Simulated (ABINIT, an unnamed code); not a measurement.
# AlP (F-43m): G0W0 with ABINIT, start to end, part 3 of 3

Wanted: ground state, empty states, screening and self-energy for AlP (F-43m).

ABINIT 10.8.3; PBE and many-body steps on it, plane waves. Known limits of the many-body steps: not at the basis limit.

So far. Step 4 (Empty states on the mesh, 6×6×6 mesh, 236 bands): On this mesh the gap is 1.587 eV. Step 5 (Screening, 6×6×6 mesh, 228 bands, screening to 239.5 eV): Local fields lower ε∞ by 13 %.

## (6) Self-energy, 6×6×6 mesh, 228 bands, screening to 239.5 eV

The self-energy is evaluated for the states that the input lists, and the levels follow from it, in one-shot runs by the linearised quasiparticle equation.

This step: G0W0 on PBE, plane waves, norm-conserving pseudopotentials.

run.abi reads:

```
acell 3*1.0 Angstrom
rprim 
  -0.000000000000 2.736483713000 2.736483713000
  2.736483713000 -0.000000000000 2.736483713000
  2.736483713000 2.736483713000 -0.000000000000
ntypat 2
znucl 13 15
natom 2
typat 1 2
xred 
  0.000000000000 0.000000000000 0.000000000000
  0.750000000000 0.750000000000 0.750000000000
pp_dirpath "pseudos"
pseudos "Al.upf, P.upf"
ecut 18
ngkpt 6 6 6
nshiftk 1
shiftk 0 0 0
kptopt 1
chksymbreak 0
istwfk *1
occopt 1
irdwfk 1
optdriver 4
nband 228
gwcalctyp 0
ecutsigx 18
symsigma 1
nkptgw 2
kptgw 
  0.0000000000 0.0000000000 0.0000000000
  0.5000000000 0.5000000000 0.0000000000
bdgw 
  2 8
  3 6
ecuteps 8.8
irdscr 1
ppmodel 1
indata_prefix "in"
outdata_prefix "out"
tmpdata_prefix "tmp"
```

Run with:

```
$ OMP_NUM_THREADS=1 mpirun -n 4 abinit run.abi > log
```

Numbers of over 12 decimals in the logs are rounded to 6 here.

Output:

```text
.Version 10.8.3 of ABINIT. v10.8.2 released Aug 2026.

 Symmetries : space group F-4 3 m (#216); Bravais cF (face-center cubic)
[... echo of the input left out ...]
== DATASET  1 ==================================================================
-   mpi_nproc: 4, omp_nthreads: 1 (-1 if OMP is not activated)

--- !DatasetInfo
iteration_state: {dtset: 1, }
dimensions: {natom: 2, nkpt: 16, mband: 228, nsppol: 1, nspinor: 1, nspden: 1, mpw: 1018, }
cutoff_energies: {ecut:  18.0, pawecutdg:  -1.0, }
electrons: {nelect:   8.00000000E+00, charge:   0.00000000E+00, occopt:   1.00000000E+00, tsmear:   1.00000000E-02, }

 SIGMA: Calculation of the GW corrections

 Based on a program developped by R.W. Godby, V. Olevano, G. Onida, and L. Reining.
 Incorporated in ABINIT by V. Olevano, G.-M. Rignanese, and M. Torrent.
.Using double precision arithmetic ; gwpc =  8

[... cell and pseudopotentials left out ...]
--------------------------------------------------------------------------------

 ==== K-mesh for the wavefunctions ====
 Number of points in the irreducible wedge :    16
[... list of points left out ...]
 Together with 24 symmetry operations and time-reversal symmetry
 yields   216 points in the full Brillouin Zone.

 ==== Q-mesh for screening function ====
 Number of points in the irreducible wedge :    16
[... list of points left out ...]
 Together with 24 symmetry operations and time-reversal symmetry
 yields   216 points in the full Brillouin Zone.

 vcoul_init : cutoff-mode = AUXILIARY_FUNCTION
 q-points for optical limit:   1
     1)      0.000010    0.000020    0.000030
 setmesh: FFT mesh size selected  =    27x   27x   27
          total number of points  =        19683

 Number of electrons calculated from density =    8.0000; Expected =    8.0000
 average of density, n =  0.028926
 r_s =    2.0209
 omega_plasma =   16.4058 [eV]

 === KS Band Gaps ===
  >>>> For spin  1
   Minimum direct gap =   3.2230 [eV], located at k-point      :   0.0000  0.0000  0.0000
   Fundamental gap    =   1.5875 [eV], Top of valence bands at :   0.0000  0.0000  0.0000
                                       Bottom of conduction at :   0.5000  0.5000  0.0000
 SIGMA fundamental parameters:
 PLASMON POLE MODEL  1
 number of plane-waves for SigmaX                  965
 number of plane-waves for SigmaC and W            331
 number of plane-waves for wavefunctions           965
 number of bands                                   228
 number of independent spin polarizations            1
 number of spinorial components                      1
 number of k-points in IBZ                          16
 number of q-points in IBZ                          16
 number of symmetry operations                      24
 number of k-points in BZ                          216
 number of q-points in BZ                          216
 number of frequencies for dSigma/dE                 9
 frequency step for dSigma/dE [eV]                0.25
 number of omega for Sigma on real axis              0
 max omega for Sigma on real axis  [eV]           0.00
 zcut for avoiding poles [eV]                     0.10

 EPSILON^-1 parameters (SCR file):
 dimension of the eps^-1 matrix on file            331
 dimension of the eps^-1 matrix used               331
 number of plane-waves for wavefunctions           965
 number of bands                                   228
 number of q-points in IBZ                          16
 number of frequencies                               2
 number of real frequencies                          1
 number of imag frequencies                          1

 matrix elements of self-energy operator (all in [eV])

 Perturbative Calculation

--- !SelfEnergy_ee
iteration_state: {dtset: 1, }
kpoint     : [   0.000,    0.000,    0.000, ]
spin       : 1
KS_gap     :    3.223
QP_gap     :    4.132
Delta_QP_KS:    0.909
data: !SigmaeeData |
     Band     E0 <VxcDFT>   SigX SigC(E0)      Z dSigC/dE  Sig(E)    E-E0       E
        2   3.774 -11.875 -14.037   1.092   0.764  -0.309 -12.692  -0.818   2.956
        3   3.774 -11.875 -14.037   1.092   0.764  -0.309 -12.692  -0.818   2.956
        4   3.774 -11.875 -14.037   1.092   0.764  -0.309 -12.692  -0.818   2.956
        5   6.997 -10.060  -5.680  -4.264   0.778  -0.285  -9.969   0.091   7.088
        6   8.322  -9.522  -4.977  -4.332   0.775  -0.290  -9.357   0.165   8.487
        7   8.322  -9.522  -4.977  -4.332   0.775  -0.290  -9.357   0.165   8.487
        8   8.322  -9.522  -4.977  -4.332   0.775  -0.290  -9.357   0.165   8.487

--- !SelfEnergy_ee
iteration_state: {dtset: 1, }
kpoint     : [   0.500,    0.500,    0.000, ]
spin       : 1
KS_gap     :    3.678
QP_gap     :    4.594
Delta_QP_KS:    0.916
data: !SigmaeeData |
     Band     E0 <VxcDFT>   SigX SigC(E0)      Z dSigC/dE  Sig(E)    E-E0       E
        3   1.684 -10.943 -13.997   1.847   0.753  -0.328 -11.852  -0.909   0.775
        4   1.684 -10.943 -13.997   1.847   0.753  -0.328 -11.852  -0.909   0.775
        5   5.362  -8.272  -4.607  -3.657   0.793  -0.261  -8.265   0.007   5.368
        6   6.246  -8.990  -5.063  -3.772   0.789  -0.267  -8.868   0.122   6.368

== END DATASET(S) ==============================================================
================================================================================

 -outvars: echo values of variables after computation  --------
           etotal      0.0000000000E+00
            nband         228
             nkpt          16
          spgroup         216
 [... the other variables as echoed above ...]

 Calculation completed.
```

Numbers from this step:

| Quantity | Value |
| --- | --- |
| G0W0 gap on the points computed | 2.412 eV |
| starting gap on the mesh | 1.587 eV |
| k of the valence top | 0, 0, 0 |
| k of the conduction bottom | 0.5, 0.5, 0 |
| Z at the valence top | 0.764 |
| Z at the conduction bottom | 0.793 |
| least direct G0W0 gap on the computed points | 4.132 eV |

The gap on the mesh goes from 1.59 eV to 2.41 eV, a correction of +0.82 eV.

Limits: finite bands, cutoff and mesh. v1 is the top filled band, c1 the lowest empty one. The levels before and after the correction (eV, zero at the valence-band top of each column):

|  | conduction bottom | valence top |
| --- | --- | --- |
| Kohn-Sham | 1.59 | 0.00 |
| G0W0 | 2.41 | 0.00 |

|  | level | energy (eV) |
| --- | --- | --- |
| Kohn-Sham | Γ v3-v1 | 0.000 |
| Kohn-Sham | Γ c1 | 3.223 |
| Kohn-Sham | Γ c2-c4 | 4.548 |
| Kohn-Sham | (0.5 0.5 0) v2-v1 | -2.091 |
| Kohn-Sham | (0.5 0.5 0) c1 | 1.587 |
| Kohn-Sham | (0.5 0.5 0) c2 | 2.472 |
| G0W0 | Γ v3-v1 | 0.000 |
| G0W0 | Γ c1 | 4.132 |
| G0W0 | Γ c2-c4 | 5.531 |
| G0W0 | (0.5 0.5 0) v2-v1 | -2.181 |
| G0W0 | (0.5 0.5 0) c1 | 2.412 |
| G0W0 | (0.5 0.5 0) c2 | 3.412 |

## (8) Outcome

```
PBE gap              : 1.59 eV, indirect
G0W0 gap on the mesh : 2.41 eV
GW settings          : 6×6×6 mesh, 228 bands, screening to 239.5 eV, Godby-Needs plasmon pole
known limits         : not at the basis limit
```

In words: G0W0 moves the gap on the mesh from 1.59 eV to 2.41 eV (+0.82 eV), with Z of 0.76 and 0.79 at the edges. Local fields lower the RPA ε∞ on this mesh from 9.59 to 8.33. Only 2 of the mesh's irreducible points were corrected, so a valley elsewhere could overtake. The dearest step here is «screening». Bands and cutoff are finite, so the gap is not at the basis limit. The miss can reach some tenths of an eV and take either sign; the mesh is an error of its own. In the G0W0 run levels were corrected at 2 k points alone, so a gap called «on the mesh» is the least over those, and an edge elsewhere would be missed.

[Paths, hosts, dates, memory and timing lines, banners, echoed tables and standing remarks are left out of the program output.]

[Logs are printed without paths, hosts, clocks, repeated set-up lines and the standing remarks that a program may print on its own settings, such as how far it seeks lower states.]

[Runs of the session that timed out or met a known fault of the program may be left out.]

[Hosts, paths, dates, database ids (printed as entryN), source tags and the programs' standing remarks are cut or masked in the printed files.]

[G0W0 gaps are taken among the corrected bands and points alone; a level outside them can change the order at an edge.]

[Where the unnamed code stands beside ABINIT at settings called matched, ABINIT's density can come from a denser mesh and the files from another edition; pairs whose starting gaps differed by over 0.03 eV were left out, so agreement reads better than it is.]
